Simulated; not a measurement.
# What other settings do to the phonons of NaCl (Fm-3m)

Wanted: the effect of changed and faulty phonon settings on NaCl (Fm-3m).

Calculated with an electronic-structure code; DFT PBEsol, scalar-relativistic, plane waves, PAW.

This is a report of a sequence of runs, with most program output left out.

The database entry behind the starting cell differs from later determinations by our own check (an axis about 0.4 % short against later determinations), so it need not match the best structure at ambient conditions.

### 1. The structure

Symmetry: Fm-3m, No. 225, cubic system. The conventional cell has a = 5.602 Å, b = 5.602 Å, c = 5.602 Å, α = 90.00°, β = 90.00°, γ = 90.00°. Nearest to Na lie 6 Cl at 2.80 Å. Nearest to Cl lie 6 Na at 2.80 Å. Farther neighbours and most contacts between anions are not listed.

### 2. Phonons on a q mesh

The cell comes from relaxations at this level that are not shown. Stability and thermal properties need the whole zone. Linear response on a 4×4×4 q mesh gives force constants as far as a supercell of that size would.

File input.yaml:

```yaml
crystal:
  lattice:
    - [0.0, 2.8009762142, 2.8009762142]
    - [2.8009762142, 0.0, 2.8009762142]
    - [2.8009762142, 2.8009762142, 0.0]
  atoms:
    - { symbol: Na, position: [0.0, 0.0, 0.0] }
    - { symbol: Cl, position: [0.5, 0.5, 0.5] }
kpoints:
  mp_grid: { grid: [8, 8, 8] }
hamiltonian:
  xc: pbesol
scf:
  occupations: { method: fixed }
output:
  eigenvalues: true
phonons:
  method: dfpt
  dielectric: true
  rigid_motions: translations
  raman: true
  qmesh: [4, 4, 4]
  temperatures: { t_max: 1000, t_step: 50 }
  qpath:
    path:
      - [[0.0, 0.0, 0.0], [0.5, 0.0, 0.5], [0.625, 0.25, 0.625]]
      - [[0.375, 0.375, 0.75], [0.0, 0.0, 0.0], [0.5, 0.5, 0.5], [0.5, 0.25, 0.75], [0.5, 0.0, 0.5]]
    npoints: 10
```

On the command line:

```sh
dft run input.yaml --threads 4 --pin off --max-ram 7168MiB --backend cpu --events-out ev --progress --plain --runs-dir out
```

It took 2.9 min on 4 threads of Arm Neoverse V2, shared host; peak memory 0.93 GiB; 6.1 min of CPU time.

Numbers from this step:

```
gap on the k-mesh                                       : 5.011 eV
volume per atom                                         : 21.97 Å³
sum-rule residual before enforcement                    : 3.62e-4 eV/Å²
miss of the charge sum rule                             : 1.88e-5 e
lowest frequency on the path                            : 0 cm⁻¹
point group                                             : m-3m
highest frequency on the path or at a solved wavevector : 254.9 cm⁻¹
mean frequency                                          : 142.3 cm⁻¹
Debye temperature (second moment)                       : 276 K
logarithmic mean frequency                              : 135 cm⁻¹
highest optical mode at the zone centre (no LO-TO term) : 166.4 cm⁻¹
lowest optical zone-centre mode                         : 166.4 cm⁻¹
mean high-frequency dielectric constant                 : 2.566
largest Born charge (third of the trace)                : 1.092 e
mean static dielectric constant                         : 6.024
top of the zone-centre spectrum with the field          : 254.9 cm⁻¹
```

Frequencies (cm⁻¹) solved at each irreducible wavevector; negative means imaginary. Frequencies by wavevector, by row:

```csv
q in reciprocal lattice units,star,mode 1,mode 2,mode 3,mode 4,mode 5,mode 6
0 0 0,1,0,0,0,166.4,166.4,166.4
0 0 0.25,8,70.7,70.7,107,157.6,157.6,242.8
0 0 -0.5,4,115.1,115.1,136.6,136.6,171.2,216.3
0 0.25 0.25,6,60,60,132.2,170.6,170.6,204.4
0 0.25 -0.5,24,93.6,120.7,135,160.7,173,189.6
0 0.25 -0.25,12,93.7,114.8,136.5,149.9,175.4,201.7
0 -0.5 -0.5,3,81.2,81.2,135.7,174.7,174.7,185.5
0.25 -0.5 -0.25,6,114.5,114.5,135,155.4,180.1,180.1
```

Symmetry leaves 8 wavevectors to solve. The lowest mode among them, the acoustic zeros apart, lies at q = (0, 0.25, 0.25) and is real, 60.0 cm⁻¹.

### 3. Test: response accuracy low

The change under test: response accuracy low. The key sets when the response loops end. Against the base run the input also has a 2×2×2 q mesh and no Raman tensors.

Edit input.yaml of step 2 so:

```diff
@@ -20,4 +20,3 @@
   rigid_motions: translations
-  raman: true
-  qmesh: [4, 4, 4]
+  qmesh: [2, 2, 2]
   temperatures: { t_max: 1000, t_step: 50 }
@@ -28 +27,2 @@
     npoints: 10
+  response_accuracy: low
```

Wall time 23 s (4 threads); peak memory 0.47 GiB; 44 s of CPU time.

Numbers from this step:

```yaml
sum_rule_residual_before_enforcement: 3.85e-4 eV/Å²
logarithmic_mean_frequency: 134.8 cm⁻¹
lowest_mode_on_the_q_mesh_acoustic_modes_at_gamma_apart: 81.2 cm⁻¹
zero_point_energy_per_atom: 26.46 meV
vibrational_entropy_at_300_k: 36.34 J/(mol atoms K)
```

Frequencies (cm⁻¹) solved at each irreducible wavevector; negative means imaginary. Frequencies by wavevector, by row:

```csv
q in reciprocal lattice units,star,mode 1,mode 2,mode 3,mode 4,mode 5,mode 6
0 0 0,1,0,0,0,166.4,166.4,166.4
0 0 -0.5,4,115.1,115.1,136.6,136.6,171.2,216.3
0 -0.5 -0.5,3,81.2,81.2,135.7,174.7,174.7,185.5
```

Without the LO-TO term. Patterns of degenerate modes are one choice out of their space. Modes at Γ, with each element's share of the kinetic energy:

```csv
mode,frequency (cm⁻¹),symmetry,Na %,Cl %
1,0.0,acoustic,39,61
2,0.0,acoustic,39,61
3,0.0,acoustic,39,61
4,166.4,T1u,61,39
5,166.4,T1u,61,39
6,166.4,T1u,61,39
```

Displacements in mode 4 (166.4 cm⁻¹), the largest set to 1:
```
Na1  0.00 -0.02  1.00
Cl2  0.00  0.02 -0.65
```

With response accuracy low the modes at Γ move by less than 0.1 cm⁻¹.

### 4. Test: Fermi-Dirac smearing 0.25 eV

The change under test: Fermi-Dirac smearing 0.25 eV. Smearing changes how the states near the Fermi level or the gap screen a displacement. Against the base run the input also has a 2×2×2 q mesh and no Raman tensors.

Edit input.yaml of step 3 so:

```diff
@@ -13,3 +13,3 @@
 scf:
-  occupations: { method: fixed }
+  occupations: { method: fermi_dirac, width: 0.25 }
 output:
@@ -27,2 +27 @@
     npoints: 10
-  response_accuracy: low
```

It took 1.7 s on 4 threads; peak memory 0.29 GiB.

The run ended with an error after its SCF cycle had converged; no result of it is taken.

### 5. Test: first element's mass doubled

The change under test: first element's mass doubled. Force constants stay, and frequencies scale with the masses. Against the base run the input also has a 2×2×2 q mesh and no Raman tensors.

Edit input.yaml of step 4 so:

```diff
@@ -13,3 +13,3 @@
 scf:
-  occupations: { method: fermi_dirac, width: 0.25 }
+  occupations: { method: fixed }
 output:
@@ -27 +27,2 @@
     npoints: 10
+  masses: [{ species: Na, mass: 45.98 }]
```

It took 23 s on 4 threads; peak memory 0.47 GiB.

Numbers from this step:

- sum-rule residual before enforcement: 3.59e-4 eV/Å²
- highest frequency on the path or at a solved wavevector: 212.8 cm⁻¹
- mean frequency: 120 cm⁻¹
- Debye temperature (second moment): 233 K
- logarithmic mean frequency: 113.3 cm⁻¹
- highest optical mode at the zone centre (no LO-TO term): 138.9 cm⁻¹
- lowest optical zone-centre mode: 138.9 cm⁻¹
- top of the zone-centre spectrum with the field: 212.8 cm⁻¹
- lowest mode on the q mesh (acoustic modes at Γ apart): 66.6 cm⁻¹
- zero-point energy per atom: 22.31 meV
- heat capacity at 300 K: 24.20 J/(mol atoms K)
- vibrational entropy at 300 K: 40.52 J/(mol atoms K)

Frequencies (cm⁻¹) solved at each irreducible wavevector; negative means imaginary. Frequencies by wavevector, by row:

```csv
q in reciprocal lattice units,star,mode 1,mode 2,mode 3,mode 4,mode 5,mode 6
0 0 0,1,0,0,0,138.9,138.9,138.9
0 0 -0.5,4,96.6,96.6,115.1,115.1,152.9,171.2
0 -0.5 -0.5,3,66.6,66.6,105.2,150.6,150.6,169.2
```

With first element's mass doubled the modes at Γ move by up to 27.5 cm⁻¹.

### 6. Test: Raman by displacements

The change under test: Raman by displacements. Against the base run the input also has a cap on SCF iterations.

input.yaml, the sections that differ from step 5:

```yaml
scf:
  occupations: { method: fixed }
  max_iter: 80
phonons:
  method: fd
  dielectric: true
  rigid_motions: translations
  supercell: [1, 1, 1]
  raman: true
# crystal, kpoints, hamiltonian, output: as in step 5
```

Run time: 0.03 s. Hardware: 4 threads; peak memory 0.15 GiB.

The input was rejected at the start.

The program's message: “Error: invalid value for `phonons.raman`: set with method: fd — Raman tensors are formed of the response to a field inside a basis, which finite displacements do not solve; remove raman or use method: …”

The fault put into the input: Raman tensors asked of finite displacements.

### 7. Outcome

```json
{
  "highest optical mode at the zone centre (no LO-TO term), base": "166 cm⁻¹",
  "lowest optical zone-centre mode, base": "166 cm⁻¹",
  "highest optical mode at the zone centre (no LO-TO term), response accuracy low": "166 cm⁻¹",
  "lowest optical zone-centre mode, response accuracy low": "166 cm⁻¹",
  "highest optical mode at the zone centre (no LO-TO term), first element's mass doubled": "139 cm⁻¹",
  "lowest optical zone-centre mode, first element's mass doubled": "139 cm⁻¹"
}
```

Of the tests that ran, the largest move (27.5 cm⁻¹) comes with first element's mass doubled. With response accuracy low the modes at Γ move by less than 0.1 cm⁻¹. With Fermi-Dirac smearing 0.25 eV the run ended with an error. With first element's mass doubled the modes at Γ move by up to 27.5 cm⁻¹. With Raman by displacements the run was refused at the start: Raman tensors asked of finite displacements. These are harmonic frequencies at zero temperature: anharmonic shifts, linewidths and thermal expansion are left out.

[Logs are printed without paths, hosts, clocks, repeated set-up lines and the standing remarks that a program may print on its own settings, such as how far it seeks lower states.]

[Hosts, paths, dates, database ids (printed as entryN), source tags and the programs' standing remarks are cut or masked in the printed files.]
